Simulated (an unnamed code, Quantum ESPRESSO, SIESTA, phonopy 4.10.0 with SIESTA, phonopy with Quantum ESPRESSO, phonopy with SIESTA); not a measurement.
# Li3ClO (Pm-3m): converging finite-displacement phonons, part 2 of 2

Wanted: convergence of finite-displacement phonons of Li3ClO (Pm-3m).

Quantum ESPRESSO 7.5; DFT LDA, scalar-relativistic, plane waves, JTH PAW pseudopotentials (first level; the others are named where they enter).

So far, highest optical zone-centre mode (no LO-TO term) (cm⁻¹): step 5 (force constants by phonopy, Quantum ESPRESSO LDA (own cell)) 604; step 7 (force constants by phonopy, k mesh 8×8×8) 602; step 10 (from forces to phonons, k mesh 2×2×2) 594; step 13 (from forces to phonons, k mesh 3×3×3) 605; step 16 (force constants by phonopy, k mesh 4×4×4) 602.

## 18. Displaced cells, k mesh 6×6×6

Input file forces.py:

```python
import os
import numpy as np
from ase.io import read, write
from ase.units import Rydberg
from ase.calculators.siesta import Siesta
from ase.calculators.siesta.parameters import Species
from glob import glob

def calculator(label):
    return Siesta(label='siesta', directory=label, command='mpirun -n 2 siesta < PREFIX.fdf > PREFIX.out', xc='PW92', basis_set='TZP',
                  energy_shift=0.01 * Rydberg, mesh_cutoff=800 * Rydberg, spin='non-polarized', pseudo_path=os.path.abspath('pseudo'), symlink_pseudos=True,
                  species=[Species(symbol=e, basis_set='TZP', pseudopotential=e + '.psml') for e in ['Li', 'Cl', 'O']],
                  fdf_arguments={'kgrid.MonkhorstPack': ['6 0 0 0.0', '0 6 0 0.0', '0 0 6 0.0'], 'SCF.DM.Tolerance': 1e-6, 'MaxSCFIterations': 200, 'SCF.MustConverge': True,
                                 'ElectronicTemperature': '0.01 eV', 'SCF.Mixer.Weight': 0.2, 'SCF.Mixer.History': 8, 'Diag.ParallelOverK': True, 'PAO.Polarization.NonPerturbative': True,
                                 'Grid.CellSampling': ['0.5 0.5 0.0', '0.5 0.0 0.5', '0.0 0.5 0.5']})

forces = []
for name in sorted(glob('POSCAR-*')):
    atoms = read(name, format='vasp')
    atoms.calc = calculator(name.replace('POSCAR', 'disp'))
    forces.append(atoms.get_forces())
    print(name, 'energy', round(atoms.get_potential_energy(), 6), 'eV  largest force', round(float(abs(forces[-1]).max()), 5), 'eV/A', flush=True)
np.save('forces.npy', np.array(forces))
```

Input file POSCAR:

```
Li Cl O 
 1.0000000000000000
     3.7802535999999978    0.0000000000000000    0.0000000000000000
     0.0000000000000000    3.7802535999999978    0.0000000000000000
     0.0000000000000000    0.0000000000000000    3.7802535999999978
 Li  Cl  O  
   3   1   1
Direct
  0.0000000000000000  0.4999999999999999  0.4999999999999999
  0.4999999999999999  0.0000000000000000  0.4999999999999999
  0.4999999999999999  0.4999999999999999  0.0000000000000000
  0.0000000000000000  0.0000000000000000  0.0000000000000000
  0.4999999999999999  0.4999999999999999  0.4999999999999999
```

Input file displace.py:

```python
import phonopy
from phonopy.interface.calculator import read_crystal_structure, write_supercells_with_displacements

cell, info = read_crystal_structure('POSCAR', interface_mode='vasp')
ph = phonopy.Phonopy(cell, supercell_matrix=[1, 1, 1], primitive_matrix='P')
ph.generate_displacements(distance=0.02)
write_supercells_with_displacements('vasp', ph.supercell, ph.supercells_with_displacements)
ph.save('phonopy_disp.yaml')
print(len(ph.supercells_with_displacements), 'displaced supercells of', len(ph.supercell), 'atoms')
```

Launch:

```console
python displace.py
python forces.py
```

The largest force components lie between 0.048 and 0.18 eV/Å.

## 19. Force constants by phonopy, k mesh 6×6×6

Input file phonons.py:

```python
import numpy as np
import phonopy

ph = phonopy.load('phonopy_disp.yaml', produce_fc=False, is_nac=False)
f = np.load('forces.npy')
ph.forces = f - f.mean(axis=1, keepdims=True)
ph.produce_force_constants()
ph.symmetrize_force_constants()
ph.run_qpoints([[0, 0, 0]])
print('THz', np.round(ph.qpoints.frequencies[0], 3))
ph.set_irreps([0, 0, 0], degeneracy_tolerance=0.05)
ph.show_irreps()
```

Launch:

```console
python phonons.py
```

The highest optical mode goes from 603.9 cm⁻¹ in the first run to 602.2 cm⁻¹ in the same cell.

## 20. Side by side: Quantum ESPRESSO LDA JTH PAW 50 (own cell) and SIESTA LDA TZP, k 6x6x6

Numbers from this step:

* root-mean-square difference: 6.37 cm⁻¹
* largest difference: 9.14 cm⁻¹

Optical modes, paired by symmetry label. Frequencies side by side, by row:

| q (reciprocal lattice) | mode | Quantum ESPRESSO LDA JTH PAW 50 (own cell) (cm⁻¹) | SIESTA LDA TZP, k 6x6x6 (cm⁻¹) |
| --- | --- | --- | --- |
| 0 0 0 | 4 | 157.6 | 160.2 |
| 0 0 0 | 5 | 157.6 | 160.2 |
| 0 0 0 | 6 | 157.6 | 160.2 |
| 0 0 0 | 7 | 221.7 | 230 |
| 0 0 0 | 8 | 221.7 | 230 |
| 0 0 0 | 9 | 221.7 | 230 |
| 0 0 0 | 10 | 374.4 | 383.6 |
| 0 0 0 | 11 | 374.4 | 383.6 |
| 0 0 0 | 12 | 374.4 | 383.6 |
| 0 0 0 | 13 | 603.9 | 602.2 |
| 0 0 0 | 14 | 603.9 | 602.2 |
| 0 0 0 | 15 | 603.9 | 602.2 |

The largest difference on the solved modes is 9.1 cm⁻¹, 1.5 % of the first level's highest frequency, on a mode that goes from 374 to 384 cm⁻¹.

## 21. The ladder

Results are set side by side.

Optical modes at the zone centre, no LO-TO term. Levels:

| level | volume (Å³/atom) | highest (cm⁻¹) | median (cm⁻¹) | lowest optical (cm⁻¹) | imaginary modes |
| --- | --- | --- | --- | --- | --- |
| Quantum ESPRESSO LDA JTH PAW 50 (own cell) | 10.8 | 603.9 | 298.1 | 157.6 | 0 |
| SIESTA LDA TZP, k 8x8x8 | 10.8 | 602.2 | 306.7 | 160.2 | 0 |
| SIESTA LDA TZP, k 2x2x2 | 10.8 | 594.2 | 281.1 | 128 | 0 |
| SIESTA LDA TZP, k 3x3x3 | 10.8 | 605.2 | 312.5 | 159.2 | 0 |
| SIESTA LDA TZP, k 4x4x4 | 10.8 | 601.8 | 304.9 | 159.8 | 0 |
| SIESTA LDA TZP, k 6x6x6 | 10.8 | 602.2 | 306.8 | 160.2 | 0 |

The highest mode spans 594.2 to 605.2 cm⁻¹ over the rows.

## 22. What came out

```json
{
  "space group after relaxation": "Pm-3m",
  "highest and lowest optical mode, Quantum ESPRESSO LDA JTH PAW 50 (own cell)": "604 and 158 cm⁻¹",
  "highest and lowest optical mode, SIESTA LDA TZP, k 8x8x8": "602 and 160 cm⁻¹",
  "highest and lowest optical mode, SIESTA LDA TZP, k 2x2x2": "594 and 128 cm⁻¹",
  "highest and lowest optical mode, SIESTA LDA TZP, k 3x3x3": "605 and 159 cm⁻¹",
  "highest and lowest optical mode, SIESTA LDA TZP, k 4x4x4": "602 and 160 cm⁻¹",
  "highest and lowest optical mode, SIESTA LDA TZP, k 6x6x6": "602 and 160 cm⁻¹",
  "highest optical zone-centre mode (no LO-TO term) (first level)": "603.9 cm⁻¹"
}
```

Beside k 8x8x8, k 4x4x4 and k 6x6x6 hold all modes within the tolerance of 6 cm⁻¹, while k 2x2x2 moves one by 33.1 cm⁻¹. Against the plane-wave reference k 8x8x8 misses by 1.0 % of its highest frequency (root mean square), an offset that the series doesn't resolve (program, basis, potentials). With Quantum ESPRESSO LDA the optical modes of Li3ClO at the zone centre run from 158 to 604 cm⁻¹, so it is stable at Γ. Without the LO-TO term the highest polar mode is the transverse one. No row of the table has an imaginary mode at the zone centre; other wavevectors were not solved. All members share one cell. These are harmonic frequencies at zero temperature: anharmonic shifts and linewidths and thermal expansion are left out. The unnamed code's run uses PAW files made for PBE under another functional. The structure comes from a database and need not be the phase that is stable at ambient conditions.

[Host names and launcher messages were left out of these logs when they were recorded.]

[Logs are printed without paths, hosts, clocks, repeated set-up lines and the standing remarks that a program may print on its own settings, such as how far it seeks lower states.]

[Hosts, paths, dates, database ids (printed as entryN), source tags and the programs' standing remarks are cut or masked in the printed files.]
